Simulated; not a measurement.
**LiF (Griceite, Fm-3m) under uniaxial strain along [001]**

Aim: how do the optical modes of LiF (Griceite, Fm-3m) shift and split under this strain?

Calculated with an electronic-structure code; DFT LDA, scalar-relativistic, plane waves, PAW; PAW set soft_1.

Most raw output is cut from this account.

## 1. Set-up

It takes space group Fm-3m (No. 225, cubic). Conventional cell: a = 4.028 Å, b = 4.028 Å, c = 4.028 Å, α = 90.00°, β = 90.00°, γ = 90.00°. Li has 6 F at 2.01 Å nearest. Nearest to F lie 6 Li at 2.01 Å. Farther neighbours and most contacts between anions are not listed.

## 2. Bringing the structure to rest

The cell and atoms are relaxed, since residual forces and stress would shift the frequencies.

input.yaml

```yaml
crystal:
  lattice:
    - [0.0, 2.014, 2.014]
    - [2.014, 0.0, 2.014]
    - [2.014, 2.014, 0.0]
  atoms:
    - { symbol: Li, position: [0.0, 0.0, 0.0] }
    - { symbol: F, position: [0.5, 0.5, 0.5] }
kpoints:
  mp_grid: { grid: [10, 10, 10] }
hamiltonian:
  xc: lda
  pseudopotentials: { kind: paw, paw: { folder: soft_1 }, xc_functional: pbe }
scf:
  occupations: { method: gaussian, width: 0.02 }
output:
  forces: true
  stress: true
  eigenvalues: true
  write_density: true
  write_potential: true
  elf: true
  volumetric_format: npy
relax:
  adjacent_minimum: "off"
  f_tol: 0.005
  max_steps: 80
  cell: { stress_tol: 0.05 }
```

On the command line:

```
> dft run input.yaml --threads 4 --pin off --max-ram 10240MiB --backend cpu --events-out ev --progress --plain --runs-dir out
```

Elapsed: 1.7 s, on 4 threads of Arm Neoverse V1, shared host; peak memory 0.27 GiB; 5.2 s of CPU time.

Relaxation path:

```
step  energy less that of the first step (eV)  largest force component (eV/Å)  pressure (GPa)  volume (Å³)
   1                                   0.0000                          0.0000           -6.53        16.34
   2                                  -0.0175                          0.0000           -4.63        15.89
   3                                  -0.0350                          0.0000            0.59        14.90
   4                                  -0.0348                          0.0000           -0.05        15.00
  5*                                  -0.0313                          0.0000           -0.52        15.00
   6                                  -0.0318                          0.0000            0.01        14.92
  7*                                  -0.0315                          0.0000           -0.02        14.92
```

Relaxation steps marked * repeat the geometry before them on a plane-wave basis chosen anew for their cell, so energy and pressure can jump there.

The run keeps the 48 symmetry operations that it works with, so distortions that break them were not tested.

```
conventional cell, symmetrised  before  after  change
                         a (Å)   4.028  3.908  -3.0 %
                         b (Å)   4.028  3.908  -3.0 %
                         c (Å)   4.028  3.908  -3.0 %
              volume (Å³/atom)    8.17   7.46  -8.7 %
```

The relaxed structure:

```xyz
2
Lattice="0.0000 1.9538 1.9538 1.9538 0.0000 1.9538 1.9538 1.9538 0.0000" Properties=species:S:1:pos:R:3 pbc="T T T"
Li    0.0000    0.0000    0.0000
F     1.9538    1.9538    1.9538
```

Numbers from this step:

* pressure: -0.02136 GPa
* gap on the k-mesh: 9.707 eV
* volume per atom: 7.458 Å³

ELF in the ac plane of the conventional cell at fractional y = 0.000, with atoms of Li and F within 0.2 Å of it. It is the smooth field of the valence electrons, not physical close to the nuclei.

Values, 14 rows by 14 columns, each cell a mean:
```
0.84 0.49 0.09 0.26 0.67 0.78 0.69 0.65 0.76 0.78 0.52 0.11 0.22 0.70
0.28 0.12 0.04 0.17 0.53 0.74 0.78 0.78 0.78 0.69 0.37 0.07 0.06 0.22
0.12 0.10 0.07 0.08 0.28 0.53 0.67 0.71 0.64 0.44 0.15 0.05 0.07 0.11
0.56 0.48 0.30 0.10 0.08 0.17 0.26 0.26 0.21 0.11 0.05 0.15 0.37 0.52
0.78 0.75 0.61 0.30 0.07 0.04 0.09 0.13 0.07 0.03 0.11 0.44 0.69 0.78
0.72 0.77 0.75 0.48 0.10 0.12 0.49 0.64 0.36 0.07 0.21 0.64 0.78 0.76
0.54 0.72 0.78 0.56 0.12 0.28 0.84 0.94 0.64 0.13 0.26 0.71 0.78 0.65
0.65 0.76 0.78 0.52 0.11 0.22 0.70 0.84 0.49 0.09 0.26 0.67 0.78 0.69
0.78 0.78 0.69 0.37 0.07 0.06 0.22 0.28 0.12 0.04 0.17 0.53 0.74 0.78
0.71 0.64 0.44 0.15 0.05 0.07 0.11 0.12 0.10 0.07 0.08 0.28 0.53 0.67
0.26 0.21 0.11 0.05 0.15 0.37 0.52 0.56 0.48 0.30 0.10 0.08 0.17 0.26
0.13 0.07 0.03 0.11 0.44 0.69 0.78 0.78 0.75 0.61 0.30 0.07 0.04 0.09
0.64 0.36 0.07 0.21 0.64 0.78 0.76 0.72 0.77 0.75 0.48 0.10 0.12 0.49
0.94 0.64 0.13 0.26 0.71 0.78 0.65 0.54 0.72 0.78 0.56 0.12 0.28 0.84
```
Columns run along a (3.9 Å), rows up along c (3.9 Å), edges of the conventional cell, whose origin can differ from the input's. Atoms in or near the plane, at fractional coordinates: Li at (0.00, 0.00), Li at (0.50, 0.50), F at (0.50, 0.00), F at (0.00, 0.50).

Electrostatic potential energy in the ac plane of the conventional cell at fractional y = 0.000, with atoms of Li and F within 0.2 Å of it. With pseudopotentials it is smooth inside the atoms' cores, unlike the true potential.

Values in eV, 14 rows by 14 columns, each cell a mean:
```
-30 -20  -5   5   2 -20 -37 -39 -31 -11   6   2 -11 -26
-14  -8   2   6   7  -4 -20 -25 -15   2   7   5  -2 -11
  1   3   6   7   8   7   2   0   5   7   8   7   5   2
  6   7   7   8   7   6   5   4   5   7   8   8   7   6
-15  -6   6   7   6   2  -5  -7  -2   4   7   7   2 -11
-35 -26  -6   7   3  -8 -20 -24 -16  -2   5   5 -15 -31
-41 -35 -15   6   1 -14 -30 -36 -24  -7   4   0 -25 -39
-39 -31 -11   6   2 -11 -26 -30 -20  -5   5   2 -20 -37
-25 -15   2   7   5  -2 -11 -14  -8   2   6   7  -4 -20
  0   5   7   8   7   5   2   1   3   6   7   8   7   2
  4   5   7   8   8   7   6   6   7   7   8   7   6   5
 -7  -2   4   7   7   2 -11 -15  -6   6   7   6   2  -5
-24 -16  -2   5   5 -15 -31 -35 -26  -6   7   3  -8 -20
-36 -24  -7   4   0 -25 -39 -41 -35 -15   6   1 -14 -30
```
Columns run along a (3.9 Å; values clipped at the 3rd and 97th percentile), rows up along c (3.9 Å), edges of the conventional cell, whose origin can differ from the input's. Atoms in or near the plane, at fractional coordinates: Li at (0.00, 0.00), Li at (0.50, 0.50), F at (0.50, 0.00), F at (0.00, 0.50).

Valence density in the ac plane of the conventional cell at fractional y = 0.000, with atoms of Li and F within 0.2 Å of it. It is the smooth field of the valence electrons, not physical close to the nuclei.

Ten even steps from '_' (0 e/Å³) to '@' (13 e/Å³), each cell a mean:
```
==..______::++##==..______--
____________::::..__________
____________________________
____________________________
..________________________..
++--________..::..______..==
@@++..______==**::______::##
##==..______--==..______::++
::..______________________::
____________________________
____________________________
____________....____________
::..______..==++--________..
**::______::##@@++..______==
```
Columns run along a (3.9 Å), rows up along c (3.9 Å), edges of the conventional cell, whose origin can differ from the input's. Atoms in or near the plane, at fractional coordinates: Li at (0.00, 0.00), Li at (0.50, 0.50), F at (0.50, 0.00), F at (0.00, 0.50).

In this step the volume went from 8.17 to 7.46 Å³/atom.

## 3. Bringing the structure to rest

The relaxation is repeated from its end on the same settings, as a check that it has come to rest.

Edit input.yaml of step 2 so:

```diff
@@ -2,5 +2,5 @@
   lattice:
-    - [0.0, 2.014, 2.014]
-    - [2.014, 0.0, 2.014]
-    - [2.014, 2.014, 0.0]
+    - [0.0, 1.9537582109, 1.9537582109]
+    - [1.9537582109, 0.0, 1.9537582109]
+    - [1.9537582109, 1.9537582109, 0.0]
   atoms:
```

It took 0.58 s on 4 threads; peak memory 0.26 GiB; 1.6 s of CPU time.

Little changed from the start: no atom moved by 0.005 Å and no cell edge by 0.1 %.

Numbers from this step:

- pressure: -0.02135 GPa

In this step the volume went from 7.46 to 7.46 Å³/atom.

## 4. Tight relaxation

Phonons need small forces and stress, so the relaxation is finished with tight tolerances on 12×12×12 k points.

input.yaml, the sections that differ from step 3:

```yaml
kpoints:
  mp_grid: { grid: [12, 12, 12] }
scf:
  occupations: { method: fixed }
output:
  forces: true
  stress: true
  eigenvalues: true
relax:
  adjacent_minimum: "off"
  f_tol: 0.001
  max_steps: 60
  cell: { stress_tol: 0.01 }
# crystal, hamiltonian: as in step 3
```

The job ended after 1.1 s (4 threads; peak memory 0.26 GiB; 3.3 s of CPU time).

Little changed from the start: no atom moved by 0.005 Å and no cell edge by 0.1 %.

Numbers from this step:

```
pressure          : -0.003897 GPa
gap on the k-mesh : 9.709 eV
volume per atom   : 7.456 Å³
```

The forces vanish by symmetry and the pressure is -0.004 GPa, within the tolerances set. The cell now holds 7.46 Å³/atom.

## 5. Zone-centre response at rest

The modes at rest are the reference of the series, and the response to a field gives the dielectric tensor and the Born charges.

input.yaml, the sections that differ from step 4:

```yaml
crystal:
  lattice:
    - [0.0, 1.9536259226, 1.9536259226]
    - [1.9536259226, 0.0, 1.9536259226]
    - [1.9536259226, 1.9536259226, 0.0]
  atoms:
    - { symbol: Li, position: [0.0, 0.0, 0.0] }
    - { symbol: F, position: [0.5, 0.5, 0.5] }
output:
  eigenvalues: true
phonons:
  method: dfpt
  dielectric: true
  rigid_motions: translations
# kpoints, hamiltonian, scf: as in step 4
# relax: removed
```

Elapsed: 4 s, on 4 threads; peak memory 0.33 GiB; 13 s of CPU time.

This step gave:

- sum-rule residual before enforcement: 1.03e-4 eV/Å²
- miss of the charge sum rule: 1.93e-6 e
- point group: m-3m
- highest optical mode at the zone centre (no LO-TO term): 339.1 cm⁻¹
- lowest optical zone-centre mode: 339.1 cm⁻¹
- mean high-frequency dielectric constant: 2.118
- largest Born charge (third of the trace): 1.040 e
- mean static dielectric constant: 8.227
- top of the zone-centre spectrum with the field: 668.2 cm⁻¹

Without the LO-TO term. Patterns of degenerate modes are one choice out of their space. Modes at Γ, with each element's share of the kinetic energy:

```
mode  frequency (cm⁻¹)  symmetry  Li %  F %
   1               0.0  acoustic    27   73
   2               0.0  acoustic    27   73
   3               0.0  acoustic    27   73
   4             339.1       T1u    73   27
   5             339.1       T1u    73   27
   6             339.1       T1u    73   27
```

Displacements in mode 4 (339.1 cm⁻¹), the largest set to 1:
```
Li1  0.00  0.00  1.00
F2   0.00  0.00 -0.37
```

Optical modes at the zone centre, without and with the macroscopic field of the longitudinal modes; each column is sorted by frequency, so a row need not hold one and the same mode. Modes with and without the field, by row:

```
rank among optical modes  no field (cm⁻¹)  q along (1, 0, 0) (cm⁻¹)
                       1            339.1                     339.1
                       2            339.1                     339.1
                       3            339.1                     668.2
```

Born charge (rows field, columns displacement) (e), principal values of the symmetric part by kind of site:

```
atom  atoms with these values    low  middle   high   mean
 Li1                        1   1.04    1.04   1.04   1.04
  F2                        1  -1.04   -1.04  -1.04  -1.04
```

In full for Li1:

```
1.04 0.00 0.00
0.00 1.04 0.00
0.00 0.00 1.04
```

High-frequency dielectric tensor:

```
2.12 0.00 0.00
0.00 2.12 0.00
0.00 0.00 2.12
```

Static dielectric tensor (ions relaxed, fixed cell):

```
8.23 0.00 0.00
0.00 8.23 0.00
0.00 0.00 8.23
```

Transverse modes. Lines of the infrared spectrum (strongest = 100):

```
position (cm⁻¹)  label  relative intensity
            339    T1u                 100
```

Before it was imposed, the acoustic sum rule was missed by 1.0e-4 eV/Å² and the charge sum rule by 1.9e-6 e. Small misses are needed for a sound result but don't prove that mesh and cutoff are converged. The lowest optical mode is real, 339 cm⁻¹.

## 6. Relaxation of a member: uniaxial strain of +4 % along [001]

The cell takes a uniaxial strain of +4 % along [001]. The strained length and the angles are held, while the rest of the cell and the atoms relax.

input.yaml, the sections that differ from step 5:

```yaml
crystal:
  lattice:
    - [0.0, 1.9403362889, 2.0317709594]
    - [1.9403362889, 0.0, 2.0317709594]
    - [1.9403362889, 1.9403362889, 0.0]
  atoms:
    - { symbol: Li, position: [0.0, 0.0, 0.0] }
    - { symbol: F, position: [0.5, 0.5, 0.5] }
  conventional_axes: [[-1, 1, 1], [1, -1, 1], [1, 1, -1]]
output:
  forces: true
  stress: true
  eigenvalues: true
relax:
  adjacent_minimum: "off"
  f_tol: 0.001
  max_steps: 60
  cell: { stress_tol: 0.01, fix: [c, angles] }
# kpoints, hamiltonian, scf: as in step 5
# phonons: removed
```

It took 3.1 s on 4 threads; peak memory 0.29 GiB.

Relaxation path:

```
step  energy less that of the first step (eV)  largest force component (eV/Å)  pressure (GPa)  volume (Å³)
   1                                   0.0000                          0.0000           -1.77        15.30
   2                                  -0.0001                          0.0000           -1.68        15.28
   3                                  -0.0003                          0.0000           -1.41        15.24
  4*                                  -0.0001                          0.0000           -1.44        15.24
   5                                  -0.0001                          0.0000           -1.41        15.24
  6*                                  -0.0001                          0.0000           -1.41        15.24
```

Relaxation steps marked * repeat the geometry before them on a plane-wave basis chosen anew for their cell, so energy and pressure can jump there.

The run keeps the 16 symmetry operations that it works with, so distortions that break them were not tested.

```
conventional cell, symmetrised  before  after  change
                         a (Å)   2.744  2.738  -0.2 %
                         b (Å)   2.744  2.738  -0.2 %
                         c (Å)   4.064  4.064  -0.0 %
              volume (Å³/atom)    7.65   7.62  -0.4 %
```

Final coordinates:

```xyz
2
Lattice="0.0000 1.9363 2.0318 1.9363 0.0000 2.0318 1.9363 1.9363 0.0000" Properties=species:S:1:pos:R:3 pbc="T T T"
Li    0.0000    0.0000    0.0000
F     1.9363    1.9363    2.0318
```

Numbers from this step:

```yaml
pressure: -1.411 GPa
gap_on_the_k_mesh: 9.415 eV
volume_per_atom: 7.618 Å³
```

The forces vanish by symmetry.

The cell shrank by 0.4 % in volume.

## 7. Zone-centre modes of the member: uniaxial strain of +4 % along [001]

The zone-centre modes follow for uniaxial strain of +4 % along [001], with the response to a field.

input.yaml, the sections that differ from step 6:

```yaml
crystal:
  lattice:
    - [0.0, 1.9363107824, 2.0317709594]
    - [1.9363107824, 0.0, 2.0317709594]
    - [1.9363107824, 1.9363107824, 0.0]
  atoms:
    - { symbol: Li, position: [0.0, 0.0, 0.0] }
    - { symbol: F, position: [0.5, 0.5, 0.5] }
output:
  eigenvalues: true
phonons:
  method: dfpt
  dielectric: true
  rigid_motions: translations
# kpoints, hamiltonian, scf: as in step 6
# relax: removed
```

Elapsed: 10 s, on 4 threads; peak memory 0.47 GiB.

Numbers from this step:

```yaml
sum_rule_residual_before_enforcement: 9.03e-5 eV/Å²
miss_of_the_charge_sum_rule: 2.43e-6 e
point_group: 4/mmm
highest_optical_mode_at_the_zone_centre_no_lo_to_term: 370.9 cm⁻¹
lowest_optical_zone_centre_mode: 211.5 cm⁻¹
mean_high_frequency_dielectric_constant: 2.111
largest_born_charge_third_of_the_trace: 1.042 e
mean_static_dielectric_constant: 10.59
top_of_the_zone_centre_spectrum_with_the_field: 682.7 cm⁻¹
```

Without the LO-TO term. Patterns of degenerate modes are one choice out of their space. Modes at Γ, with each element's share of the kinetic energy:

```
mode  frequency (cm⁻¹)  symmetry  Li %  F %
   1               0.0  acoustic    27   73
   2               0.0  acoustic    27   73
   3               0.0  acoustic    27   73
   4             211.5       A2u    73   27
   5             370.9        Eu    73   27
   6             370.9        Eu    73   27
```

Displacements in mode 4 (211.5 cm⁻¹), the largest set to 1:
```
Li1  0.00  0.00  1.00
F2   0.00  0.00 -0.37
```

Displacements in mode 5 (370.9 cm⁻¹), the largest set to 1:
```
Li1  0.00  1.00  0.00
F2   0.00 -0.37  0.00
```

Transverse modes. Lines of the infrared spectrum (strongest = 100):

```
position (cm⁻¹)  label  relative intensity
            212    A2u                  50
            371     Eu                 100
```

Without the LO-TO term the lowest optical mode is real, 211 cm⁻¹, and the highest lies at 370.9 cm⁻¹.

## 8. A member of the series: uniaxial strain of -4 % along [001]

The cell takes a uniaxial strain of -4 % along [001]. The strained length and the angles are held, while the rest of the cell and the atoms relax.

input.yaml, the sections that differ from step 7:

```yaml
crystal:
  lattice:
    - [0.0, 1.9688939267, 1.8754808857]
    - [1.9688939267, 0.0, 1.8754808857]
    - [1.9688939267, 1.9688939267, 0.0]
  atoms:
    - { symbol: Li, position: [0.0, 0.0, 0.0] }
    - { symbol: F, position: [0.5, 0.5, 0.5] }
  conventional_axes: [[-1, 1, 1], [1, -1, 1], [1, 1, -1]]
output:
  forces: true
  stress: true
  eigenvalues: true
relax:
  adjacent_minimum: "off"
  f_tol: 0.001
  max_steps: 60
  cell: { stress_tol: 0.01, fix: [c, angles] }
# kpoints, hamiltonian, scf: as in step 7
# phonons: removed
```

The job ended after 3 s (4 threads; peak memory 0.29 GiB; 10 s of CPU time).

Step by step:

```
step  energy less that of the first step (eV)  largest force component (eV/Å)  pressure (GPa)  volume (Å³)
   1                                   0.0000                          0.0000            2.78        14.54
   2                                   0.0000                          0.0000            2.65        14.56
   3                                   0.0002                          0.0000            2.28        14.62
  4*                                  -0.0002                          0.0000            2.33        14.62
   5                                  -0.0001                          0.0000            2.28        14.62
  6*                                  -0.0002                          0.0000            2.28        14.62
```

Relaxation steps marked * repeat the geometry before them on a plane-wave basis chosen anew for their cell, so energy and pressure can jump there.

The run keeps the 16 symmetry operations that it works with, so distortions that break them were not tested.

```
conventional cell, symmetrised  before  after  change
                         a (Å)   2.784  2.792  +0.3 %
                         b (Å)   2.784  2.792  +0.3 %
                         c (Å)   3.751  3.751  +0.0 %
              volume (Å³/atom)    7.27   7.31  +0.6 %
```

Final coordinates:

```xyz
2
Lattice="0.0000 1.9745 1.8755 1.9745 0.0000 1.8755 1.9745 1.9745 0.0000" Properties=species:S:1:pos:R:3 pbc="T T T"
Li    0.0000    0.0000    0.0000
F     1.9745    1.9745    1.8755
```

Numbers from this step:

| Property | Result |
| --- | --- |
| pressure | 2.277 GPa |
| gap on the k-mesh | 9.842 eV |
| volume per atom | 7.312 Å³ |

The forces vanish by symmetry.

The cell grew by 0.6 % in volume.

[end of part 1 of 2]

[Logs are printed without paths, hosts, clocks, repeated set-up lines and the standing remarks that a program may print on its own settings, such as how far it seeks lower states.]

[Hosts, paths, dates, database ids (printed as entryN), source tags and the programs' standing remarks are cut or masked in the printed files.]
